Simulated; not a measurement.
# CaPb3: spectral function in the small cell's zone

Aim: the bands of CaPb3 unfolded onto the small cell's zone, to see what the superstructure does to them. Spin–orbit coupling is left out of the bands unless a step names it.

Calculated with an electronic-structure code; DFT, LDA, plane-wave PAW, default files, scalar-relativistic.

The database entry behind the starting cell is an old determination (1935), so it need not match the best structure at ambient conditions.

### Step 1. The structure

It takes space group Pm-3m (No. 221, cubic). The conventional cell has a = 4.891 Å, b = 4.891 Å, c = 4.891 Å, α = 90.00°, β = 90.00°, γ = 90.00°. Pb has 8 Pb at 3.46 Å and 4 Ca at 3.46 Å nearest. Ca has 12 Pb at 3.46 Å nearest. Farther neighbours are not listed.

### Step 2. Effective bands

The supercell folds the bands of 4 small cells together. Projecting each state on the small cell's wave vectors undoes that and gives the initial-state part of what angle-resolved photoemission maps, without matrix elements.

Contents of input.yaml:

```yaml
crystal:
  lattice:
    - [4.891, 0.0, 0.0]
    - [0.0, 4.891, 0.0]
    - [0.0, 0.0, 4.891]
  atoms:
    - { symbol: Pb, position: [0.5, 0.5, 0.0] }
    - { symbol: Pb, position: [0.5, 0.0, 0.5] }
    - { symbol: Pb, position: [0.0, 0.5, 0.5] }
    - { symbol: Ca, position: [0.0, 0.0, 0.0] }
kpoints:
  mp_grid: { grid: [8, 8, 8] }
  band_path:
    path:
      - [[0.0, 0.0, 0.0], [0.0, 0.5, 0.0], [0.5, 0.5, 0.0], [0.0, 0.0, 0.0], [0.5, 0.5, 0.5], [0.0, 0.5, 0.0]]
      - [[0.5, 0.5, 0.5], [0.5, 0.5, 0.0]]
    npoints: 8
scf:
  occupations: { method: fermi_dirac, width: 0.05 }
  n_extra_bands: 10
hamiltonian:
  xc: lda
  pseudopotentials: { kind: paw }
output:
  forces: true
  stress: true
  dos:
    projected: true
    de: 0.05
    e_range: [-30, 12]
    nscf_kmesh: { grid: [10, 10, 10] }
  fatbands: true
  eigenstates:
    kpoints:
      - [0.0, 0.0, 0.0]
      - [0.0, 0.08333333, 0.0]
      - [0.0, 0.16666667, 0.0]
      - [0.0, 0.25, 0.0]
      - [0.0, 0.33333333, 0.0]
      - [0.0, 0.41666667, 0.0]
      # [... 44 more points ...]
      - [0.16666667, 0.0, 0.0]
      - [0.08333333, 0.0, 0.0]
    e_range: [-9.0, 4.0]
    unfold: { supercell_matrix: [[-1, 1, 1], [1, -1, 1], [1, 1, -1]] }
```

Launch:

```sh
$ dft run input.yaml --threads 2 --pin off --max-ram 6144MiB --backend cpu --events-out ev --progress --plain --runs-dir out
```

Numbers of over 12 decimals in the logs are rounded to 6 here.

The log of the run:

```text
scf.n_extra_bands = 10 over 26 filled bands (N_el = 52.0): the run solves 36 bands
Engine: dft, aarch64-unknown-linux-gnu
Pseudopotentials: kind: paw
Pseudopotential: Pb, paw, valence charge 14, recommended cutoff 420 eV (normal), Pb.paw
Pseudopotential: Ca, paw, valence charge 10, recommended cutoff 420 eV (normal), Ca.paw
Functional definition: SPW92
  exchange = slater_x
  correlation = pw_c
Crystal: 4 atoms, lattice volume = 117.002 Å³
Basis set: ecut = 420 eV, 2301 PW (Γ)
Bands: 36, of which v1, the nominal top of the filled ones, is band 26 counted from 1 (25 counted from 0)
Symmetry: 48 space group operations
Space group: Pm-3m (ITA 221), of the structure as read, at distance tolerance 4.9e-5 Å
k-points: 35 of 512
Non-local potential: Pb, projectors of the file, l = 0: 2, l = 1: 2, l = 2: 2, l = 3: 2
Non-local potential: Ca, projectors of the file, l = 0: 3, l = 1: 2, l = 2: 2
PAW form: soft (Blöchl's): semilocal exchange-correlation on the pseudo side does not see the compensation charge
PAW frozen core: Pb, regenerated for the run's functional, and the local potential with it (the file was generated under x = pbe(κ = 0.804, μ = 0.219515), c = pbe(β = 0.066725))
PAW frozen core: Ca, regenerated for the run's functional, and the local potential with it (the file was generated under x = pbe(κ = 0.804, μ = 0.219515), c = pbe(β = 0.066725))
PAW one-centre angular grid: Pb, 590 points (default); XC on 64 Gauss nodes
PAW one-centre angular grid: Ca, 110 points (default); XC on 64 Gauss nodes
Initial density: superposition of atomic densities (neutral atoms: chi_scale 0, normalization atom), corrected by the library's trained network
Initial wavefunctions: pseudopotential atomic-orbital guess
Functional: x = slater, c = lda
SCF iter   1: F=—  HF=-36581.231229 eV  |F-HF|=—  |Δ(HF+E_count)|=         —  Δρ=5.51e-3  dr2=3.45e-2  ethr=1.77e-3  ⟨swp⟩=9.8  Hψ=7447  notcnv=0  defer=18
preconditioner: auto → Kerker (q_TF=auto, 2.383 Å⁻¹)  [metal: Δε(μ)=0.092 eV  Ē_g=17.252 eV  σ=0.050 eV  W_gap=0.38  n_scr=26 (ndim 8)  ℏωp=24.3 eV  f_vac=0.000  D(μ)=1.47/eV (n_scr^D=6)]
SCF iter   2: F=—  HF=-36581.225509 eV  |F-HF|=—  |Δ(HF+E_count)|=   5.72e-3  Δρ=2.87e-3  dr2=1.00e-2  ethr=6.64e-5  ⟨swp⟩=2.1  Hψ=1756  notcnv=0  defer=63
SCF iter   3: F=—  HF=-36581.222331 eV  |F-HF|=—  |Δ(HF+E_count)|=   3.18e-3  Δρ=3.99e-4  dr2=6.74e-4  ethr=1.93e-5  ⟨swp⟩=3.0  Hψ=2333  notcnv=0  defer=63
SCF iter   4: F=—  HF=-36581.222125 eV  |F-HF|=—  |Δ(HF+E_count)|=   2.06e-4  Δρ=1.15e-4  dr2=4.11e-5  ethr=1.30e-6  ⟨swp⟩=2.0  Hψ=1398  notcnv=0  defer=63
SCF iter   5: F=—  HF=-36581.222108 eV  |F-HF|=—  |Δ(HF+E_count)|=   1.70e-5  Δρ=3.27e-5  dr2=3.21e-6  ethr=7.91e-8  ⟨swp⟩=2.1  Hψ=1370  notcnv=0  defer=64
SCF iter   6: F=—  HF=-36581.222108 eV  |F-HF|=—  |Δ(HF+E_count)|=   2.93e-7  Δρ=9.87e-6  dr2=2.75e-7  ethr=6.17e-9  ⟨swp⟩=2.0  Hψ=1358  notcnv=0  defer=64
SCF iter   7: F=-36581.222108 eV  HF=-36581.222108 eV  |F-HF|=7.15e-9  |Δ(HF+E_count)|=   4.91e-8  Δρ=3.99e-6  dr2=1.70e-8  ethr=1.92e-10  ⟨swp⟩=10.4  Hψ=5962  notcnv=0
SCF 1 converged in 7 iterations: F = -36581.222108 eV  dr2 = 1.70e-8
  greatest PAW one-centre occupation: 0.996 electrons in one spin orbital (limit 2), on the Ca atom at site 3 (counted from 0), in its partial waves of l = 0
NSCF: frozen V_eff on 50 k-points
NSCF: frozen V_eff on 56 k-points
[...]
SCF converged after 7 iterations
Free energy (F): -36581.222108 eV
Harris-Foulkes:  -36581.222108 eV  (|F-HF|=7.15e-9)
Internal energy: -36581.209991 eV  (E = F + TS)
E sigma→0 (E₀):  -36581.216050 eV
Entropy (-TS):   -0.012116 eV (-3.029 meV/atom)
Fermi energy:    10.219571 eV
--- Per-component energies (eV) ---
  E_band       = -254.892777
  E_kinetic    = 1149.698916
  E_local      = -3792.983288  (includes V_loc(G=0)·N_el)
  E_nonlocal   = 1127.670554
  E_hartree    = 1456.560627
  E_xc         = -793.232844
  E_vxc        = -571.560046  (∫ρ·V_xc dr)
  E_paw        = -31126.704806  (= ΣΔE_a)
  E_vpaw       = -1080.836738  (= ΣTr[D̂ρ^β])
  E_aug_tail   = 0.000124  (compensation charges beyond the density's cutoff)
  E_ewald      = -4602.269298
  E_core_change = 0.050025  (= ΣΔE_core)
  E_smearing   = -0.012116  (= −TS)
  E_closure    = -0.000000  (closes the sum)
  Σ components = -36581.222108   (vs F -36581.222108, Δ=0.00e0)
--- Forces (eV/Å), atoms counted from 1 ---
  atom   1  Pb     0.00000000     0.00000000     0.00000000
  atom   2  Pb     0.00000000    -0.00000000     0.00000000
  atom   3  Pb     0.00000000     0.00000000     0.00000000
  atom   4  Ca    -0.00000000     0.00000000     0.00000000
  max |Σ_I F_I| component: 3.58e-28 eV/Å
--- Stress (GPa, compression-positive) ---
       -2.431734      -0.000000       0.000000
       -0.000000      -2.431734       0.000000
       -0.000000       0.000000      -2.431734
  P = ⅓ Tr σ = -2.4317 GPa (-24.317 kbar)
--- Band table (eV; the first three rows and the last of 35) ---
  k-point 0: bands = [... 22 lower, 7.6248, 7.6248, 7.6248, 12.0493, 12.3607, 12.3607, 12.3607, 12.6487, ... 6 higher]
  k-point 1: bands = [... 22 lower, 7.7094, 7.7094, 7.9152, 11.3022, 11.7713, 11.7713, 12.3477, 12.6941, ... 6 higher]
  k-point 2: bands = [... 22 lower, 7.9414, 7.9414, 8.5455, 10.3365, 11.0943, 11.0943, 12.4491, 12.8543, ... 6 higher]
  k-point 34: bands = [... 22 lower, 5.9084, 7.0265, 7.0265, 7.0265, 11.5042, 13.5076, 13.5076, 13.7237, ... 6 higher]
```

Run time: 20 s. Hardware: 2 threads of Arm Neoverse V1, shared host; peak memory 0.42 GiB; 40 s of CPU time.

Numbers from this step:

```
free energy                                    : -36581.2221 eV
energy at zero smearing                        : -36581.2160 eV
smearing term TS                               : 0.01212 eV
Fermi energy                                   : 10.22 eV
symmetry operations                            : 48
pressure                                       : -2.432 GPa
zero of energy                                 : Fermi level
share of occupied states in no projected shell : 0.0079 of the occupied states in the window
DOS at the Fermi level                         : 0.5951 states/eV/cell
```

A(k,E), total over k along the path and E. Zero: Fermi level.

Ten even steps from '_' (0.00 eV⁻¹) to '@' (1.63 eV⁻¹), each cell a mean:
```
::::**####====**----::::::::----::--::----====**====----==++
==--::----**@@++--::..::::::----====--::--..__::::....::==%%
......__..::%%==....______::::........__....__::::..__..::##
____..____--::--....____..::::____________....__..::....----
________..::__..______..--::__________..________..----::==__
______....____::____..--==..____________________..::++==::__
______..________::....--..____________..________....----____
______::..______::..--==..____________..__________--==::____
________::..____--**%%::______________....________==--::____
________..--....==**::__________________..______..==**++::__
__________::****==::____________________::..__..==--..::****
____________::........__________________..++====--______..::
____________________......________________..::::..__________
______________________..__________________......____________
____________________________________________________________
____________________________________________________________
____________________________________________________________
____________..______________________________________::......
__________..====::________________________________::::::--==
__________--....::--..__________________________::..____..__
________..::______..--..__________________..::--..__________
________--__________..--..________________==--::..__________
```
Columns: k along the path (Å⁻¹) from 0 to 5.76 (not evenly spaced); rows upwards: E (eV) from -8.70 to 3.25.

The electronic bands at the labelled points (eV, zero at the Fermi level; # counts the bands kept):

```tsv
point	#4	#5	#6	#7	#8	#9	#10	#11
Γ	-2.59	-2.59	-2.59	1.83	2.14	2.14	2.14	2.43
halfway	-2.28	-2.28	-1.67	0.12	0.88	0.88	2.23	2.64
X	-1.82	-1.82	-0.74	-0.61	0.10	0.10	1.03	2.66
halfway	-2.82	-1.53	-1.37	-0.29	-0.20	1.02	1.93	2.16
M	-3.90	-1.03	-0.44	-0.44	0.31	0.31	0.52	2.58
halfway	-2.66	-1.92	-1.24	-0.24	0.34	1.42	1.48	2.71
Γ	-2.59	-2.59	-2.59	1.83	2.14	2.14	2.14	2.43
halfway	-3.57	-1.64	-1.64	-0.43	0.57	0.57	2.62	2.95
R	-4.31	-3.19	-3.19	-3.19	1.29	3.29	3.29	3.51
halfway	-3.06	-2.70	-2.46	-0.96	0.98	1.91	2.49	3.09
X	-1.82	-1.82	-0.74	-0.61	0.10	0.10	1.03	2.66
jump to R	-4.31	-3.19	-3.19	-3.19	1.29	3.29	3.29	3.51
halfway	-3.58	-3.13	-2.30	-2.30	2.19	2.48	2.48	2.98
M	-3.90	-1.03	-0.44	-0.44	0.31	0.31	0.52	2.58
```

Of the projections kept (Pb s, Pb p, Ca s, not projected), the largest for each band there; the rest of the weight can lie on other orbitals:

```tsv
point	#4	#5	#6	#7	#8	#9	#10	#11
Γ	Pb p 0.98	Pb p 0.98	Pb p 0.98	Ca s 0.49	Pb p 0.98	Pb p 0.98	Pb p 0.98	not projected 0.99
X	Pb p 0.94	Pb p 0.94	Pb p 0.81	Pb p 0.44	Pb p 0.95	Pb p 0.95	Pb p 0.60	not projected 1.00
M	Pb p 0.84	Pb p 0.70	Pb p 0.85	Pb p 0.85	Pb p 0.78	Pb p 0.78	Pb p 0.97	not projected 0.71
Γ	Pb p 0.98	Pb p 0.98	Pb p 0.98	Ca s 0.49	Pb p 0.98	Pb p 0.98	Pb p 0.98	not projected 0.99
R	Pb p 0.98	Pb p 0.97	Pb p 0.97	Pb p 0.97	Ca s 0.97	not projected 1.00	not projected 1.00	not projected 0.99
X	Pb p 0.94	Pb p 0.94	Pb p 0.81	Pb p 0.44	Pb p 0.95	Pb p 0.95	Pb p 0.60	not projected 1.00
```

Peaks of A(k,E) at the labelled points: for each region the eleven nearest the zero at most, each over 6 % of that point's highest, and the highest may be left out; weight and spread sum the levels within three half widths or 0.3 eV, so near peaks share levels. Peaks of the spectral function:

```tsv
point	weight on	E (eV)	A (1/eV)	weight near the peak	rms spread of levels (eV)
Γ	total	1.86	0.316	0.429	0.274
Γ	total	2.58	1.276	0.918	0.086
X	total	-6.76	1.061	0.663	0
X	total	-2.6	1.579	0.987	0
X	total	2.16	2.233	2.652	0.258
X	total	2.48	2.183	2.361	0.207
U	total	-7.34	0.903	0.569	0.053
U	total	-2.64	0.422	0.186	0
U	total	-1.92	1.489	0.855	0
U	total	-1.24	1.39	0.794	0
U	total	-0.26	0.222	0.082	0
U	total	0.32	0.155	0.137	0.286
U	total	1.44	0.441	0.256	0.028
U	total	2.76	0.835	0.681	0.202
U	total	3.16	0.516	0.681	0.202
K	total	-7.34	0.903	0.569	0.053
K	total	-2.64	0.422	0.186	0
K	total	-1.92	1.489	0.855	0
K	total	-1.24	1.39	0.794	0
K	total	-0.26	0.222	0.082	0
K	total	0.32	0.155	0.137	0.286
K	total	1.44	0.441	0.256	0.028
K	total	2.76	0.835	0.681	0.202
K	total	3.16	0.516	0.681	0.202
L	total	-8.28	1.196	0.75	0
L	total	-4.3	0.439	0.25	0
L	total	-3.2	1.209	0.75	0
L	total	1.28	0.418	0.25	0
W	total	-6.56	0.802	0.5	0
W	total	-1.82	1.56	0.948	0
W	total	-0.7	1.08	0.645	0.06
W	total	0.1	1.438	0.835	0
W	total	1.02	0.695	0.378	0
W	total	3	0.798	0.638	0.161
```

The DOS has structure finer than the step of the table below, so its rows give means over 1 eV, whole bins alone (the curve runs from -23.9 to 3.73 eV). Peaks (eV: height): total -22.4: 60, -16.8: 97.6; Pb 6p -1.8: 2.80, -1.2: 2.53, 0.3: 2.59, 0.9: 2.67; Pb 6s -10.1: 1.01, -8.5: 2.52, 0.9: 0.376; Ca 3d* 2.9: 5.33, 3.5: 4.60; Ca 4s -3.2: 0.132, 1.9: 0.371, 2.6: 0.554, 3.4: 0.271.

* holds the states left over by the projection beside any projected weight of its own. DOS against E, zero at the Fermi level; means over each step; 7 of 8 lines; values in states/eV/cell:

```tsv
E (eV)	total	Pb 6p	Pb 6s	Ca 3d*	Ca 4s	Pb 5d	Ca 4p
-23	0	0	0	0	0	0	0
-22	6.00	0.0505	0.00395	0	9.4e-4	0.00414	0
-21	0	0	0	0	0	0	0
-20	0	0	0	0	0	0	0
-19	0	0	0	0	0	0	0
-18	0	0	0	0	0	0	0
-17	29.6	0.0487	0.0178	0	0.00739	29.5	0.00479
-16	0.370	3.3e-4	3.5e-5	0	0	0.369	1.1e-5
-15	0	0	0	0	0	0	0
-14	0	0	0	0	0	0	0
-13	0	0	0	0	0	0	0
-12	0	0	0	0	0	0	0
-11	0.350	0.0409	0.245	3.7e-4	0.0633	4.2e-4	7.2e-4
-10	1.12	0.241	0.814	0.00279	0.0567	0.00284	0.00463
-9	1.28	0.260	0.971	0.00501	0.0334	0.00527	0.00390
-8	2.13	0.309	1.78	0.0106	0.0139	0.0108	0.00454
-7	1.12	0.0923	1.01	0.00692	0.00161	0.00319	6.5e-4
-6	5.8e-4	4.5e-6	5.7e-4	0	0	0	0
-5	0	0	0	0	0	0	0
-4	0.339	0.299	0.0105	0.00644	0.0212	8.8e-4	7.2e-4
-3	2.03	1.75	0.110	0.0414	0.107	0.00589	0.00865
-2	2.55	2.25	0.160	0.0851	0.0320	0.00877	0.0129
-1	2.39	1.93	0.237	0.166	0.0411	0.00820	0.00720
0	1.76	1.38	0.145	0.211	0.0160	0.00566	0.00362
1	2.28	1.61	0.202	0.420	0.0441	0.00575	0.00305
2	2.34	1.23	0.114	0.771	0.221	0.00515	9.9e-4
3	6.30	1.53	0.0564	4.38	0.326	0.00614	0.00197
```

Sums over each group's atoms; a table of it gives point samples, which can step over narrow peaks. DOS of the group against E, zero at the Fermi level; values in states/eV:

```tsv
E (eV)	Pb1: Pb 6p	Pb1: Pb 6s	Ca4: Ca 4s	Pb1: Pb 5d	Ca4: Ca 4p	Ca4: Ca 3p
-12	0	0	0	0	0	0
-10	0.295	0.969	0.0564	0.00340	0.00595	0
-8	0.298	1.72	0.00944	0.0103	0.00373	0
-6	0	0	0	0	0	0
-4	0.109	0.00393	0.00176	1.7e-4	1.1e-4	0
-2	2.48	0.149	0.0250	0.00979	0.0143	0
0	0.585	0.0540	0.00850	0.00238	0.00178	0
2	1.20	0.115	0.313	0.00573	9.3e-4	0
```

(Continued in part 2 of 2.)

[Logs are printed without paths, hosts, clocks, repeated set-up lines and the standing remarks that a program may print on its own settings, such as how far it seeks lower states.]

[Hosts, paths, dates, database ids (printed as entryN), source tags and the programs' standing remarks are cut or masked in the printed files.]

[Maps of the electrostatic potential energy from the program leave out the sawtooth potential of an applied field or a dipole correction, so their vacuum need not be flat; work functions include it.]
